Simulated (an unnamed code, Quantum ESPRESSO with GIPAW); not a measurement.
# Solid-state NMR of SiP2O7 by GIPAW, part 2 of 2

Aim: the magnetic shielding tensor of every site in SiP2O7 and the field gradients at its nuclei.

Quantum ESPRESSO with GIPAW; PBE.

So far. Step 3 (Magnetic response): An axis of order three or more runs through P, Si and O(2), so two principal values coincide and the skew is ±1. In this run the largest span is that of O(2) (site symmetry -6), with principal values 116.4, 116.4 and 229.5 ppm.

**4. Quadrupolar couplings**

Level of this step: DFT, PBE, plane-wave PAW, default files, scalar-relativistic, field gradients (unnamed code).

17O has a quadrupole moment, which couples to the field gradient and broadens the lines. The gradient is a property of the ground-state density and needs no response; it is taken from a second code that counts the whole PAW charge. C_Q = eQV_zz/h, with Q = -0.02558 barn for 17O.

This step: DFT, PBE, plane-wave PAW, default files (PAW set soft_2), scalar-relativistic, field gradients (unnamed code), on the same atoms.

File input.yaml:

```yaml
crystal:
  lattice:
    - [4.7158, 0.0, 0.0]
    - [-2.3579, 4.0840025992, 0.0]
    - [0.0, 0.0, 11.917]
  atoms:
    - { symbol: P, position: [0.33333333, 0.66666667, 0.6295526731] }
    - { symbol: P, position: [0.66666667, 0.33333333, 0.1295526731] }
    - { symbol: P, position: [0.33333333, 0.66666667, 0.891221275] }
    - { symbol: P, position: [0.66666667, 0.33333333, 0.391221275] }
    - { symbol: Si, position: [0.0, 0.0, 0.51040196] }
    - { symbol: Si, position: [0.0, 0.0, 0.01040196] }
    - { symbol: O, position: [0.2738019359, 0.3280982828, 0.923734642] }
    - { symbol: O, position: [0.3280982828, 0.0542963469, 0.423734642] }
    - { symbol: O, position: [0.0542963469, 0.7261980641, 0.923734642] }
    - { symbol: O, position: [0.7261980641, 0.6719017172, 0.423734642] }
    - { symbol: O, position: [0.6719017172, 0.9457036531, 0.923734642] }
    - { symbol: O, position: [0.9457036531, 0.2738019359, 0.423734642] }
    - { symbol: O, position: [0.33333333, 0.66666667, 0.7603887078] }
    - { symbol: O, position: [0.66666667, 0.33333333, 0.2603887078] }
    - { symbol: O, position: [0.2738295548, 0.3280758639, 0.5970771527] }
    - { symbol: O, position: [0.3280758639, 0.0542463091, 0.0970771527] }
    - { symbol: O, position: [0.0542463091, 0.7261704452, 0.5970771527] }
    - { symbol: O, position: [0.7261704452, 0.6719241361, 0.0970771527] }
    - { symbol: O, position: [0.6719241361, 0.9457536909, 0.5970771527] }
    - { symbol: O, position: [0.9457536909, 0.2738295548, 0.0970771527] }
kpoints:
  mp_grid: { grid: [4, 4, 2] }
scf:
  occupations: { method: fixed }
hamiltonian:
  xc: pbe
  pseudopotentials: { kind: paw, frozen_core: stored }
output:
  forces: false
  stress: false
  efg: { quadrupole_moments_barn: { O: -0.02558 } }
  write_density: true
  write_potential: true
  elf: true
  volumetric_format: npy
```

Started as:

```
$ dft run input.yaml --threads 4 --pin off --max-ram 16384MiB --backend cpu --events-out ev --progress --plain --runs-dir out
```

The program printed:

```text
[... set-up, SCF cycles and energies left out ...]
--- PAW observables at the nuclei: V_zz in 10²¹ V/m², potentials from the cell's mean, atoms counted from 1 ---
  atom   1  P  V_zz =    +4.111584   η = 0.0000   by run symmetry: allowed
  atom   2  P  V_zz =    +4.111584   η = 0.0000   by run symmetry: allowed
  atom   3  P  V_zz =    +4.104242   η = 0.0000   by run symmetry: allowed
  atom   4  P  V_zz =    +4.104242   η = 0.0000   by run symmetry: allowed
  atom   5  Si V_zz =    +0.229577   η = 0.0000   by run symmetry: allowed
  atom   6  Si V_zz =    +0.229577   η = 0.0000   by run symmetry: allowed
  atom   7  O  V_zz =   +12.515900   η = 0.3043   by run symmetry: allowed   C_q = -7.7414 MHz
  atom   8  O  V_zz =   +12.515900   η = 0.3043   by run symmetry: allowed   C_q = -7.7414 MHz
  atom   9  O  V_zz =   +12.515900   η = 0.3043   by run symmetry: allowed   C_q = -7.7414 MHz
  atom  10  O  V_zz =   +12.515900   η = 0.3043   by run symmetry: allowed   C_q = -7.7414 MHz
  atom  11  O  V_zz =   +12.515900   η = 0.3043   by run symmetry: allowed   C_q = -7.7414 MHz
  atom  12  O  V_zz =   +12.515900   η = 0.3043   by run symmetry: allowed   C_q = -7.7414 MHz
  atom  13  O  V_zz =   +16.439861   η = 0.0000   by run symmetry: allowed   C_q = -10.1684 MHz
  atom  14  O  V_zz =   +16.439861   η = 0.0000   by run symmetry: allowed   C_q = -10.1684 MHz
  atom  15  O  V_zz =   +12.513741   η = 0.3049   by run symmetry: allowed   C_q = -7.7400 MHz
  atom  16  O  V_zz =   +12.513741   η = 0.3049   by run symmetry: allowed   C_q = -7.7400 MHz
  atom  17  O  V_zz =   +12.513741   η = 0.3049   by run symmetry: allowed   C_q = -7.7400 MHz
  atom  18  O  V_zz =   +12.513741   η = 0.3049   by run symmetry: allowed   C_q = -7.7400 MHz
  atom  19  O  V_zz =   +12.513741   η = 0.3049   by run symmetry: allowed   C_q = -7.7400 MHz
  atom  20  O  V_zz =   +12.513741   η = 0.3049   by run symmetry: allowed   C_q = -7.7400 MHz
--- Band table (eV; the first three rows and the last of 8) ---
  k-point 0: bands = ["-18.0038", "-17.5948", "-17.3155", "-16.3353", "-15.6676", "-14.9249", "-14.4371", "-14.4371", "-14.4159", "-14.4159", "-14.1567", "-14.1567", "-14.1322", "-14.1322", "-8.5448", "-7.2571", "-6.8160", "-4.9457", "-4.5393", "-3.7874", "-3.5413", "-3.5413", "-3.2482", "-3.2482", "-2.2099", "-2.2099", "-1.7991", "-1.7991", "-0.8055", "-0.3311", "0.0887", "0.0887", "0.5927", "0.5927", "0.6569", "0.6 [...]
  k-point 1: bands = ["-17.8727", "-17.8727", "-16.8331", "-16.8331", "-15.2178", "-15.2178", "-14.4269", "-14.4269", "-14.4269", "-14.4269", "-14.1440", "-14.1440", "-14.1440", "-14.1440", "-8.1107", "-8.1107", "-5.8063", "-5.8063", "-4.0260", "-4.0260", "-3.4150", "-3.4150", "-3.4149", "-3.4149", "-1.9842", "-1.9842", "-1.9839", "-1.9839", "-0.6039", "-0.6039", "0.2315", "0.2315", "0.2316", "0.2316", "1.0632", "1.0 [...]
  k-point 2: bands = ["-17.8529", "-17.5593", "-17.0596", "-16.2520", "-15.6753", "-14.8942", "-14.8765", "-14.7278", "-14.5282", "-14.5096", "-14.3153", "-14.2955", "-14.1216", "-14.0971", "-8.0502", "-7.1121", "-6.3451", "-4.8402", "-4.5914", "-3.6968", "-3.6147", "-3.2820", "-3.1475", "-2.8742", "-2.4325", "-2.0533", "-2.0380", "-1.5396", "-0.5916", "-0.1741", "-0.1610", "0.1640", "0.3134", "0.3546", "0.4641", "0. [...]
  k-point 7: bands = ["-17.6050", "-17.6050", "-16.4460", "-16.4460", "-15.5364", "-15.5364", "-14.9552", "-14.9552", "-14.5823", "-14.5823", "-14.3549", "-14.3549", "-14.2068", "-14.2068", "-7.2465", "-7.2465", "-5.4392", "-5.4392", "-4.0142", "-4.0142", "-3.2505", "-3.2505", "-2.8985", "-2.8985", "-2.2649", "-2.2649", "-1.7657", "-1.7657", "-0.3197", "-0.3197", "-0.2710", "-0.2710", "-0.0522", "-0.0522", "0.6306",  [...]

[the lines on potentials at the nuclei are left out]
```

Wall time 4.1 s (4 threads of Arm Neoverse V1, shared host); peak memory 0.63 GiB.

Among nuclei of half-integer spin the second-order effect is largest for 17O on O(2) (spin 5/2, C_Q -10.17 MHz): at 9.4 T it moves the centre of gravity of the MAS line by -211 ppm from δ_iso, and by a quarter of that at twice the field, by δ_Q = −(3/40)(C_Q/ν0)²(1 + η²/3)[I(I+1) − 3/4]/[I²(2I−1)²] × 10⁶ ppm with ν0 = 54.3 MHz.

**5. From shieldings to shifts**

Covalently bonded atoms count as neighbours within 1.18 times the sum of their radii. Otherwise a cation's neighbours lie within 1.2 times its shortest bond (1.3 for large cations, each anion's radius taken off where they differ), and an anion's are the cations that count it.

```tsv
site	atom no.	atoms in cell	surroundings	bonds (Å)	σ_iso (ppm)	C_Q (MHz)	η_Q
P	1	4	PO4, Q1	1.53 to 1.56	334.7	-	-
Si	5	2	SiO6	1.769	525.7	-	-
O(1)	7	12	non-bridging on P	1.53 to 1.77	142.5	-7.74	0.30
O(2)	13	2	bridging P-O-P, 180°	1.559	154.1	-10.17	0.00
```

By surroundings the O shieldings are non-bridging on P: 142.5; bridging P-O-P: 154.1 ppm.

**6. What came out**

| Quantity | Value |
| --- | --- |
| 29Si shielding without shape term | 525.7 ppm |
| 31P shielding without shape term | 334.7 ppm |
| 17O shielding without shape term | 142.5, 154.1 ppm |
| 17O size of C_Q | 7.74, 10.17 MHz |

In words: 29Si has one site (SiO6), with isotropic shielding 525.7 ppm (shape term left out). A shift needs a reference, δ = σ_ref − σ, fixed on measured compounds; for 29Si of this kind at this level too few were at hand, or they scattered too widely about a line, so none is given. No sound run at another cutoff or mesh is at hand, so convergence rests on the f-sum rule and on experience with these files. In PBE checks against another PAW code, field gradients made this way came out (cores as stored) 4 to 9 % larger on O (three silicas and corundum) and 6 % smaller on Al (corundum alone). This build of gipaw.x prints that it is not audited and that its numbers are no references by themselves. It also reports spline_ps as false although the input sets it; why was not traced. pw.x warned of eigenvalues not converged in some cycles of 1 ground-state run, which then met the threshold.

[Banner, clock, file and message-heading lines were taken out of the pw.x and gipaw.x logs.]

[Logs are printed without paths, hosts, clocks, repeated set-up lines and the standing remarks that a program may print on its own settings, such as how far it seeks lower states.]

[Hosts, paths, dates, database ids (printed as entryN), source tags and the programs' standing remarks are cut or masked in the printed files.]

[Where no reference line passes its bar on scatter, no shift is given, so a measured shift of this compound may stand uncompared.]

[This study's Quantum ESPRESSO runs used a patched development version (8.0dev).]
